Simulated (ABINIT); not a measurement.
Two runs on LiH (Fm-3m).

The database entry behind the starting cell differs from later determinations by our own check (the deuteride, about 0.2 % short), so it need not match the best structure at ambient conditions.

It takes space group Fm-3m (No. 225, cubic). The conventional cell has a = 4.074 Å, b = 4.074 Å, c = 4.074 Å, α = 90.00°, β = 90.00°, γ = 90.00°. Nearest to Li lie 6 H at 2.04 Å. Nearest to H lie 6 Li at 2.04 Å. Farther neighbours are not listed.

```xyz
2
Lattice="0.0000 2.0368 2.0368 2.0368 0.0000 2.0368 2.0368 2.0368 0.0000" Properties=species:S:1:pos:R:3 pbc="T T T"
Li    0.0000    0.0000    0.0000
H     2.0368    2.0368    2.0368
```

The cell and positions come from the Crystallography Open Database and are kept as given unless a step says otherwise.

The first (ABINIT, G0W0 on PBE, norm-conserving files, 6×6×6 mesh, 46 bands, screening to 130.6 eV, Godby-Needs plasmon pole) moved the gap on the mesh from 3.02 eV to 4.85 eV.

**Question.** What gap does the second give (ABINIT, evGW0 on PBE, norm-conserving files, 6×6×6 mesh, 46 bands, screening to 130.6 eV, Godby-Needs plasmon pole, carried to self-consistency)?

5.19 eV, that is +0.34 eV from the first. Updating the levels in G widens the gap a little.

Measured cost of this study's runs, whether or not they are used above (ABINIT, PBE, LiH, 2 atoms, cutoff 33 Ha), all on 4 MPI ranks of Arm Neoverse V2, shared host:

| run | k-mesh | bands | screening cutoff | frequencies | runs | wall time |
| --- | --- | --- | --- | --- | --- | --- |
| SCF | 8×8×8 | – | – | – | 1 | 2.3 s |
| states at fixed density | 6×6×6 | 54 | – | – | 1 | 5.7 s |
| screening | 6×6×6 | 46 | 4.8 Ha | plasmon pole | 1 | 3.4 s |
| G0W0 self-energy | 6×6×6 | 46 | 4.8 Ha | plasmon pole | 1 | 2 s |
| evGW0 self-energy, one cycle | 6×6×6 | 46 | 4.8 Ha | plasmon pole | 4 | 18 s each |

Each time is that of one step. Some steps read the files of earlier runs, which need not all be listed here.

[Paths, hosts, dates, memory and timing lines, banners, echoed tables and standing remarks are left out of the program output.]

[Logs are printed without paths, hosts, clocks, repeated set-up lines and the standing remarks that a program may print on its own settings, such as how far it seeks lower states.]

[Runs of the session that timed out or met a known fault of the program may be left out.]

[Hosts, paths, dates, database ids (printed as entryN), source tags and the programs' standing remarks are cut or masked in the printed files.]

[G0W0 gaps are taken among the corrected bands and points alone; a level outside them can change the order at an edge.]

[Where the unnamed code stands beside ABINIT at settings called matched, ABINIT's density can come from a denser mesh and the files from another edition; pairs whose starting gaps differed by over 0.03 eV were left out, so agreement reads better than it is.]
